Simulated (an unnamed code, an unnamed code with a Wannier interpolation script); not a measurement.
In doubt: one-shot GW on d or f shells is unsure, so the values of those runs are not to be relied on.

Rows from a G0W0 calculation on Si3NiP4 (I-42m) (unnamed code; G0W0 on LDA, plane waves, PAW; PAW set soft_1; 4×4×4 mesh, 574 empty bands, screening to 150 eV, PAW set soft_1 files), in eV. Spin-orbit coupling is left out.

```
row      Σx     Σc     Vxc     Z
  A  -12.55  -3.31  -16.23  0.75
  B  -30.62   4.36  -26.60  0.66
  C  -23.49   2.33  -21.23  0.72
  D  -15.56  -2.40  -18.34  0.73
  E  -18.48  -1.66  -20.51  0.73
  F   -9.17  -3.73  -13.17  0.76
```

Which rows are filled states and which are empty ones, and how can one tell?

Filled: B and C. Empty: A, D, E and F. The sign of Σc tells: for a filled state bare exchange, which holds its interaction with itself, lies below Vxc (Σx − Vxc is -2.3 eV or lower here) and screening gives part back as a positive Σc. For an empty state Σx lies above Vxc (+2.0 eV or more) and the Coulomb hole leaves Σc negative.

Measured cost: 52 min on 4 threads of Arm Neoverse V1, shared host (unnamed code, G0W0, LDA, Si3NiP4, 8 atoms, k-mesh 4×4×4, cutoff 420 eV, 574 empty bands, screening cutoff 150 eV, contour deformation).

[Paths, hosts, dates, memory and timing lines, banners, echoed tables and standing remarks are left out of the program output.]

[Logs are printed without paths, hosts, clocks, repeated set-up lines and the standing remarks that a program may print on its own settings, such as how far it seeks lower states.]

[Runs of the session that timed out or met a known fault of the program may be left out.]

[Hosts, paths, dates, database ids (printed as entryN), source tags and the programs' standing remarks are cut or masked in the printed files.]
